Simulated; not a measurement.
# How Mg3Sb2 (P-3m1) expands on warming

How much does Mg3Sb2 expand with temperature?

Program: an electronic-structure code. Level of theory: DFT LDA, scalar-relativistic, plane waves, PAW; PAW set soft_1. Results are calculated unless marked as measured.

The database entry behind the starting cell differs from later determinations by our own check (about 0.5 % long), so it need not match the best structure at ambient conditions.

### Step 1. Set-up

The structure is trigonal, space group P-3m1 (No. 164). The conventional cell has a = 4.582 Å, b = 4.582 Å, c = 7.244 Å, α = 90.00°, β = 90.00°, γ = 120.00°. Nearest to Mg lie 4 Sb at 2.82 to 2.86 Å. Nearest to Mg lie 6 Sb at 3.15 Å. Sb has 7 Mg at 2.82 to 3.15 Å nearest. Farther neighbours are not listed.

### Step 2. A first coarse run

Before spending time, one coarse run tells the gap and the pressure of the starting cell.

input.yaml

```yaml
crystal:
  lattice:
    - [4.582, 0.0, 0.0]
    - [-2.291, 3.9681284001, 0.0]
    - [0.0, 0.0, 7.244]
  atoms:
    - { symbol: Mg, position: [0.3333333333, 0.6666666667, 0.63] }
    - { symbol: Mg, position: [0.6666666667, 0.3333333333, 0.37] }
    - { symbol: Mg, position: [0.0, 0.0, 0.0] }
    - { symbol: Sb, position: [0.3333333333, 0.6666666667, 0.235] }
    - { symbol: Sb, position: [0.6666666667, 0.3333333333, 0.765] }
kpoints:
  mp_grid: { grid: [6, 6, 4] }
hamiltonian:
  xc: lda
  pseudopotentials: { kind: paw, paw: { folder: soft_1 }, xc_functional: pbe }
scf:
  occupations: { method: gaussian, width: 0.1 }
  lower_state_search: "off"
output:
  forces: true
  stress: true
  eigenvalues: true
```

Run with:

```console
$ dft run input.yaml --threads 8 --pin off --max-ram 16384MiB --backend cpu --events-out ev --progress --plain --runs-dir out
```

Numbers of over 12 decimals in the logs are rounded to 6 here.

The log of the run:

```text
Engine: dft, aarch64-unknown-linux-gnu
Pseudopotentials: kind: paw
Pseudopotential: Mg, paw, valence charge 10, recommended cutoff 420 eV (normal), soft_1/Mg.paw
Pseudopotential: Sb, paw, valence charge 15, recommended cutoff 420 eV (normal), soft_1/Sb.paw
Functional definition: SPW92
  exchange = slater_x
  correlation = pw_c
Crystal: 5 atoms, lattice volume = 131.710 Å³
Basis set: ecut = 420 eV, 2599 PW (Γ)
Bands: 36, of which v1, the nominal top of the filled ones, is band 30 counted from 1 (29 counted from 0)
Symmetry: 12 space group operations
Space group: P-3m1 (ITA 164), of the structure as read, at distance tolerance 5.1e-5 Å
k-points: 24 of 144
Non-local potential: Mg, projectors of the file, l = 0: 3, l = 1: 2, l = 2: 1
Non-local potential: Sb, projectors of the file, l = 0: 2, l = 1: 2, l = 2: 2, l = 3: 1
PAW form: soft (Blöchl's): semilocal exchange-correlation on the pseudo side does not see the compensation charge
PAW frozen core: Mg, regenerated for the run's functional, and the local potential with it (the file was generated under x = pbe(κ = 0.804, μ = 0.219515), c = pbe(β = 0.066725))
PAW frozen core: Sb, regenerated for the run's functional, and the local potential with it (the file was generated under x = pbe(κ = 0.804, μ = 0.219515), c = pbe(β = 0.066725))
PAW one-centre angular grid: Mg, 110 points (default); XC on 64 Gauss nodes
PAW one-centre angular grid: Sb, 590 points (default); XC on 64 Gauss nodes
Initial density: superposition of atomic densities (chi_scale 0.1, normalization cell, long waves kept (reshape's long-wave potential 0.05 eV rms))
Initial wavefunctions: pseudopotential atomic-orbital guess
Functional: x = slater, c = lda
SCF iter   1: F=—  HF=-18378.777468 eV  |F-HF|=—  |Δ(HF+E_count)|=         —  Δρ=2.73e-2  dr2=1.31e0  ethr=3.10e-3  ⟨swp⟩=7.9  Hψ=4117  notcnv=0
preconditioner: auto → Resta (q_TF=auto, 2.393 Å⁻¹)  ε∞=4.2  [insulator: Δε(μ)=0.321 eV  Ē_g=7.200 eV  σ=0.100 eV  W_gap=0.98  n_scr=34 (ndim 8)  ℏωp=12.9 eV  f_vac=0.003  D(μ)=0.02/eV (n_scr^D=0)  ε∞_Penn≈4.2]
SCF iter   2: F=—  HF=-18378.528021 eV  |F-HF|=—  |Δ(HF+E_count)|=   2.49e-1  Δρ=1.39e-2  dr2=2.51e-1  ethr=2.18e-3  ⟨swp⟩=4.0  Hψ=1635  notcnv=0  defer=34
SCF iter   3: F=—  HF=-18378.519397 eV  |F-HF|=—  |Δ(HF+E_count)|=   8.62e-3  Δρ=4.15e-3  dr2=2.63e-2  ethr=4.19e-4  ⟨swp⟩=2.3  Hψ=1120  notcnv=0  defer=34
SCF iter   4: F=—  HF=-18378.518847 eV  |F-HF|=—  |Δ(HF+E_count)|=   5.50e-4  Δρ=5.76e-4  dr2=6.26e-4  ethr=4.39e-5  ⟨swp⟩=2.0  Hψ=982  notcnv=0  defer=34
SCF iter   5: F=—  HF=-18378.519005 eV  |F-HF|=—  |Δ(HF+E_count)|=   1.58e-4  Δρ=1.39e-4  dr2=4.65e-5  ethr=1.04e-6  ⟨swp⟩=2.0  Hψ=1201  notcnv=0  defer=10
automatic band count: iteration 5 solves 35 bands in place of 36: the levels show a gap, and the empty bands left out lie too high to hold charge; the band table lists the bands solved (type scf.n_extra_bands for more)
SCF iter   6: F=—  HF=-18378.519010 eV  |F-HF|=—  |Δ(HF+E_count)|=   5.15e-6  Δρ=4.36e-5  dr2=3.93e-6  ethr=7.75e-8  ⟨swp⟩=2.0  Hψ=1491  notcnv=0  defer=10
SCF iter   7: F=—  HF=-18378.519011 eV  |F-HF|=—  |Δ(HF+E_count)|=   3.19e-7  Δρ=1.10e-5  dr2=1.96e-7  ethr=6.54e-9  ⟨swp⟩=2.0  Hψ=1550  notcnv=0  defer=10
SCF iter   8: F=-18378.519011 eV  HF=-18378.519011 eV  |F-HF|=5.19e-9  |Δ(HF+E_count)|=   4.41e-8  Δρ=2.34e-6  dr2=7.84e-9  ethr=1.67e-10  ⟨swp⟩=8.8  Hψ=3635  notcnv=0
SCF 1 converged in 8 iterations: F = -18378.519011 eV  dr2 = 7.84e-9
  greatest PAW one-centre occupation: 1.000 electrons in one spin orbital (limit 2), on the Mg atom at site 1 (counted from 0), in its partial waves of l = 0
SCF converged after 8 iterations
Free energy (F): -18378.519011 eV
Harris-Foulkes:  -18378.519011 eV  (|F-HF|=5.19e-9)
Internal energy: -18378.518813 eV  (E = F + TS)
E sigma→0 (E₀):  -18378.518912 eV
Entropy (-TS):   -0.000198 eV (-0.040 meV/atom)
Fermi energy:    7.125473 eV
--- Per-component energies (eV) ---
  E_band       = -1438.019712
  E_kinetic    = 542.088919
  E_local      = -8606.942216  (includes V_loc(G=0)·N_el)
  E_nonlocal   = 1378.779084
  E_hartree    = 3199.315291
  E_xc         = -275.146491
  E_vxc        = -284.133783  (∫ρ·V_xc dr)
  E_paw        = -9637.752065  (= ΣΔE_a)
  E_vpaw       = -866.435619  (= ΣTr[D̂ρ^β])
  E_aug_tail   = -0.000170  (compensation charges beyond the density's cutoff)
  E_ewald      = -4980.430225
  E_core_change = 1.569060  (= ΣΔE_core)
  E_smearing   = -0.000198  (= −TS)
  E_closure    = -0.000000  (closes the sum)
  Σ components = -18378.519011   (vs F -18378.519011, Δ=0.00e0)
--- Forces (eV/Å), atoms counted from 1 ---
  atom   1  Mg    -0.00000000    -0.00000000     0.14963212
  atom   2  Mg    -0.00000000     0.00000000    -0.14963212
  atom   3  Mg     0.00000000    -0.00000000     0.00000000
  atom   4  Sb    -0.00000000     0.00000000    -0.34447696
  atom   5  Sb     0.00000000    -0.00000000     0.34447696
  max |Σ_I F_I| component: 3.70e-17 eV/Å
--- Stress (GPa, compression-positive) ---
       -2.207700      -0.000000      -0.000000
        0.000000      -2.207700       0.000000
       -0.000000       0.000000      -1.475024
  P = ⅓ Tr σ = -1.9635 GPa (-19.635 kbar)
--- Band table (eV; the first three rows and the last of 24) ---
  k-point 0: bands = [... 26 lower, 5.9910, 6.6959, 6.6959, 7.0051, 8.0191, 8.2749, 10.1681, 10.1681, ... 1 higher]
  k-point 1: bands = [... 26 lower, 6.0809, 6.0809, 6.5964, 6.5964, 8.4297, 8.8658, 9.9621, 9.9621, ... 1 higher]
  k-point 2: bands = [... 26 lower, 6.2486, 6.2486, 6.4172, 6.4172, 8.8270, 8.8658, 9.8578, 9.8578, ... 1 higher]
  k-point 23: bands = [... 26 lower, 3.2112, 3.7330, 6.0738, 6.0738, 8.9335, 8.9335, 9.4337, 9.6667, ... 1 higher]
```

The job ended after 3.3 s (8 threads of Arm Neoverse V1, shared host; peak memory 0.51 GiB).

Numbers from this step:

- pressure: -1.963 GPa
- volume per atom: 26.34 Å³/atom
- gap on the k-mesh: 0.2634 eV

Force by atom:

```
atom  x (eV/Å)  y (eV/Å)  z (eV/Å)   size
 Mg1     0.000     0.000     0.150  0.150
 Mg2     0.000     0.000    -0.150  0.150
 Mg3     0.000     0.000     0.000  0.000
 Sb4     0.000     0.000    -0.344  0.344
 Sb5     0.000     0.000     0.344  0.344
```

The start is under -2.0 GPa at this level and looks like an insulator or semiconductor on this mesh.

### Step 3. Relaxation

Phonons are second derivatives about a minimum, so cell and atoms are relaxed first, inside the symmetry of the start.

Edit input.yaml of step 2 so:

```diff
@@ -12,3 +12,3 @@
 kpoints:
-  mp_grid: { grid: [6, 6, 4] }
+  mp_grid: { grid: [9, 9, 6] }
 hamiltonian:
@@ -17,3 +17,3 @@
 scf:
-  occupations: { method: gaussian, width: 0.1 }
+  occupations: { method: gaussian, width: 0.01 }
   lower_state_search: "off"
@@ -23 +23,6 @@
   eigenvalues: true
+relax:
+  adjacent_minimum: "off"
+  f_tol: 0.005
+  max_steps: 80
+  cell: { stress_tol: 0.05 }
```

The log of the run:

```text
[...]
Crystal: 5 atoms, lattice volume = 131.710 Å³
Basis set: ecut = 420 eV, 2599 PW (Γ)
Bands: 36, of which v1, the nominal top of the filled ones, is band 30 counted from 1 (29 counted from 0)
Symmetry: 12 space group operations
[...]
k-points: 62 of 486
[...]
SCF iter   1: F=—  HF=-18378.790158 eV  |F-HF|=—  |Δ(HF+E_count)|=         —  Δρ=2.72e-2  dr2=1.30e0  ethr=3.10e-3  ⟨swp⟩=8.2  Hψ=10746  notcnv=0
[...]
SCF iter   8: F=-18378.532102 eV  HF=-18378.532102 eV  |F-HF|=2.45e-9  |Δ(HF+E_count)|=   4.12e-8  Δρ=1.88e-6  dr2=5.21e-9  ethr=1.67e-10  ⟨swp⟩=11.5  Hψ=10322  notcnv=0
SCF 1 converged in 8 iterations: F = -18378.532102 eV  dr2 = 5.21e-9
[...]
relax step   1: F+E_penalty+E_count = -18378.53210217 eV  Δ(F+E_penalty+E_count) = +0.000e0 eV  max|allowed force component| = 3.464e-1 eV/Å  Δτ_max = 0.0000 Å  P = -1.961 GPa  Ω = 131.710 Å³  (8 SCF iters, dr2 threshold 1.00e-7 eV, accepted)
Crystal: 5 atoms, lattice volume = 123.519 Å³
Basis set: ecut = 420 eV, 2429 PW (Γ)
[...]
iter 1 solved again at ethr=3.18e-5 eV; its pass at ethr=3.10e-3 eV (dr2=1.91e-2 eV) is discarded
[...]
SCF iter   6: F=-18378.594645 eV  HF=-18378.594645 eV  |F-HF|=5.56e-8  |Δ(HF+E_count)|=   1.57e-7  Δρ=6.79e-6  dr2=5.68e-8  ethr=8.33e-10  ⟨swp⟩=7.1  Hψ=10474  notcnv=0
SCF 2 converged in 6 iterations: F = -18378.594645 eV  dr2 = 5.68e-8
[...]
relax step   2: F+E_penalty+E_count = -18378.59464458 eV  Δ(F+E_penalty+E_count) = -6.254e-2 eV  max|allowed force component| = 2.657e-1 eV/Å  Δτ_max = 0.1202 Å  P = +0.262 GPa  Ω = 123.519 Å³  energy of the carried Pulay correction = +5.966e-4 eV  (6 SCF iters, dr2 threshold 5.00e-7 eV, accepted)
Crystal: 5 atoms, lattice volume = 124.937 Å³
[...]
SCF iter   6: F=-18378.607171 eV  HF=-18378.607171 eV  |F-HF|=2.17e-8  |Δ(HF+E_count)|=   3.76e-7  Δρ=5.16e-6  dr2=5.29e-8  ethr=8.33e-10  ⟨swp⟩=6.2  Hψ=9344  notcnv=0
SCF 3 converged in 6 iterations: F = -18378.607171 eV  dr2 = 5.29e-8
relax step   3: F+E_penalty+E_count = -18378.60717120 eV  Δ(F+E_penalty+E_count) = -1.253e-2 eV  max|allowed force component| = 1.554e-2 eV/Å  Δτ_max = 0.0460 Å  P = -0.078 GPa  Ω = 124.937 Å³  energy of the carried Pulay correction = +4.906e-4 eV  (6 SCF iters, dr2 threshold 5.00e-7 eV, accepted)
[...]
relax step   4: F+E_penalty+E_count = -18378.60732601 eV  Δ(F+E_penalty+E_count) = -1.548e-4 eV  max|allowed force component| = 3.686e-3 eV/Å  Δτ_max = 0.0034 Å  P = -0.016 GPa  Ω = 124.756 Å³  energy of the carried Pulay correction = +5.041e-4 eV  (4 SCF iters, dr2 threshold 3.25e-8 eV, accepted)
[...]
SCF iter   5: F=-18378.606842 eV  HF=-18378.606842 eV  |F-HF|=0.00e0  |Δ(HF+E_count)|=  3.64e-11  Δρ=1.29e-7  dr2=3.28e-11  ethr=1.00e-12  ⟨swp⟩=5.0  Hψ=8615  notcnv=0
SCF 5 converged in 5 iterations: F = -18378.606842 eV  dr2 = 3.28e-11
relax step   5: F+E_penalty+E_count = -18378.60684222 eV  Δ(F+E_penalty+E_count) = +4.838e-4 eV  max|allowed force component| = 3.696e-3 eV/Å  Δτ_max = 0.0000 Å  P = -0.017 GPa  Ω = 124.756 Å³  stress off target by 1.81e-2 GPa  SCF on the basis re-selected at this cell (its energy is not comparable with the rows above)  (5 SCF iters)
basis re-selected at this cell: Δ(F+E_penalty+E_count) = +4.838e-4 eV, ΔP = -0.001 GPa vs the last step (what re-selecting the basis moved, of the pressure what is left beyond the Pulay correction that the steps carried, after the strain that the cell walked since its last selection, with what the two solves' SCF thresholds leave and, on support functions, any second-order correction that the steps lacked; it is no measure of the basis error at this ecutwfc). The dense FFT grid was sized anew with the basis: this SCF ran on 32×32×48 points, the steps before it on 32×32×50, so part of this shift can come from that change (see relax.cell in the input reference). [rest of the remark cut]
SCF converged after 5 iterations
Free energy (F): -18378.606842 eV
[...]
Internal energy: -18378.606842 eV  (E = F + TS)
E sigma→0 (E₀):  -18378.606842 eV
Fermi energy:    7.786607 eV
[...]
--- Forces (eV/Å), atoms counted from 1 ---
  atom   1  Mg     0.00000000     0.00000000     0.00369586
  atom   2  Mg     0.00000000    -0.00000000    -0.00369586
  atom   3  Mg     0.00000000     0.00000000     0.00000000
  atom   4  Sb     0.00000000    -0.00000000     0.00193604
  atom   5  Sb    -0.00000000     0.00000000    -0.00193604
  max |Σ_I F_I| component: 1.85e-17 eV/Å
--- Stress (GPa, compression-positive) ---
       -0.018097      -0.000000      -0.000000
        0.000000      -0.018097      -0.000000
       -0.000000      -0.000000      -0.013476
  P = ⅓ Tr σ = -0.0166 GPa (-0.166 kbar)
--- Band table (eV; the first three rows and the last of 62) ---
  k-point 0: bands = [... 26 lower, 6.5722, 7.3071, 7.3071, 7.7292, 8.9256, 8.9670, 10.8111, 10.8111, ... 2 higher]
  k-point 1: bands = [... 26 lower, 6.6177, 6.9335, 7.2565, 7.2565, 9.0408, 9.4806, 10.6707, 10.6707, ... 2 higher]
  k-point 2: bands = [... 26 lower, 6.7455, 6.7455, 7.1171, 7.1171, 9.2607, 9.8043, 10.5044, 10.5044, ... 2 higher]
  k-point 61: bands = [... 26 lower, 3.5365, 4.2451, 6.6946, 6.6946, 9.5035, 9.5035, 10.2250, 10.3556, ... 2 higher]
--- Relaxed structure (4 steps of the walk, 4 accepted, 1 SCFs on fresh bases) ---
  F+E_penalty+E_count = -18378.60684222 eV   max|allowed force component| = 3.696e-3 eV/Å   (the final SCF, on the basis selected at the relaxed cell)
  cell:  # Å, volume = 124.7563 Å³
    - [4.499230, 0, -2.0964332704172088e-17]
    - [-2.249615, 3.896448, 1.0482166352086041e-17]
    - [-3.314396030331596e-17, 0, 7.116319]
  atoms:
    - { symbol: Mg, position: [0.333333, 0.666667, 0.632146] }
    - { symbol: Mg, position: [0.666667, 0.333333, 0.367854] }
    - { symbol: Mg, position: [0, 0, 0.0] }
    - { symbol: Sb, position: [0.333333, 0.666667, 0.224540] }
    - { symbol: Sb, position: [0.666667, 0.333333, 0.775460] }
```

Run time: 12 s. Hardware: 8 threads; peak memory 0.64 GiB; 88 s of CPU time.

Step by step:

```
step  energy less that of the first step (eV)  largest force component (eV/Å)  pressure (GPa)  volume (Å³)
   1                                   0.0000                          0.3464           -1.96       131.71
   2                                  -0.0625                          0.2657            0.26       123.52
   3                                  -0.0751                          0.0155           -0.08       124.94
   4                                  -0.0752                          0.0037           -0.02       124.76
  5*                                  -0.0747                          0.0037           -0.02       124.76
```

Relaxation steps marked * repeat the geometry before them on a plane-wave basis chosen anew for their cell, so energy and pressure can jump there.

Forces are held to the 12 operations that the run works with; a distortion that breaks them can't arise in this run.

```
conventional cell, symmetrised  before  after  change
                         a (Å)   4.582  4.499  -1.8 %
                         b (Å)   4.582  4.499  -1.8 %
                         c (Å)   7.244  7.116  -1.8 %
              volume (Å³/atom)   26.34  24.95  -5.3 %
```

The atoms that moved most (Å, as changes of fractional coordinates times the final cell):

```
atom     dx     dy      dz  length
 Sb5  0.000  0.000   0.074   0.074
 Sb4  0.000  0.000  -0.074   0.074
 Mg1  0.000  0.000   0.015   0.015
 Mg2  0.000  0.000  -0.015   0.015
```

Numbers from this step:

| Item | Value |
| --- | --- |
| pressure | -0.01656 GPa |
| gap on the k-mesh | 0.1164 eV |
| volume per atom | 24.95 Å³/atom |

The relaxation ends with a largest force component of 0.0037 eV/Å and a pressure of -0.02 GPa.

### Step 4. Tight relaxation

The thresholds are tightened for a last relaxation ahead of the phonons, and where mesh or smearing change with them the cell follows.

input.yaml, the sections that differ from step 3:

```yaml
crystal:
  lattice:
    - [4.4992300268, 0.0, 0.0]
    - [-2.2496150134, 3.8964475007, 0.0]
    - [0.0, 0.0, 7.1163185141]
  atoms:
    - { symbol: Mg, position: [0.3333333333, 0.6666666667, 0.6321458428] }
    - { symbol: Mg, position: [0.6666666667, 0.3333333333, 0.3678541572] }
    - { symbol: Mg, position: [0.0, 0.0, 0.0] }
    - { symbol: Sb, position: [0.3333333333, 0.6666666667, 0.2245401751] }
    - { symbol: Sb, position: [0.6666666667, 0.3333333333, 0.7754598249] }
kpoints:
  mp_grid: { grid: [10, 10, 6] }
relax:
  adjacent_minimum: "off"
  f_tol: 0.001
  max_steps: 60
  cell: { stress_tol: 0.01 }
# hamiltonian, scf, output: as in step 3
```

The log of the run:

```text
[...]
Crystal: 5 atoms, lattice volume = 124.756 Å³
Basis set: ecut = 420 eV, 2429 PW (Γ)
Bands: 36, of which v1, the nominal top of the filled ones, is band 30 counted from 1 (29 counted from 0)
Symmetry: 12 space group operations
[...]
k-points: 72 of 600
[...]
cell:  # Å, volume = 124.7125 Å³
    - [4.498618, 0.0, 0.0]
    - [-2.249309, 3.895917, 0]
    - [0.0, 0, 7.115757]
  atoms:
    - { symbol: Mg, position: [0.333333, 0.666667, 0.632270] }
    - { symbol: Mg, position: [0.666667, 0.333333, 0.367730] }
    - { symbol: Mg, position: [0, 0, 0] }
    - { symbol: Sb, position: [0.333333, 0.666667, 0.224603] }
    - { symbol: Sb, position: [0.666667, 0.333333, 0.775397] }
[key lines of the parts left out:]
SCF converged after 8 iterations
Free energy (F): -18378.607443 eV
Fermi energy:    7.790462 eV
P = ⅓ Tr σ = 0.0047 GPa (0.047 kbar)
```

Run time: 8.7 s. Hardware: 8 threads; peak memory 0.64 GiB; 62 s of CPU time.

Little changed from the start: no atom moved by 0.005 Å and no cell edge by 0.1 %.

This step gave:

```yaml
pressure: 0.004708 GPa
gap_on_the_k_mesh: 0.1153 eV
volume_per_atom: 24.94 Å³/atom
```

The residual pressure is 0.0047 GPa, small enough for phonons.

[end of part 1 of 2]

[Logs are printed without paths, hosts, clocks, repeated set-up lines and the standing remarks that a program may print on its own settings, such as how far it seeks lower states.]

[Hosts, paths, dates, database ids (printed as entryN), source tags and the programs' standing remarks are cut or masked in the printed files.]

[A step with changed settings may run another functional than the one named; its input shows which.]
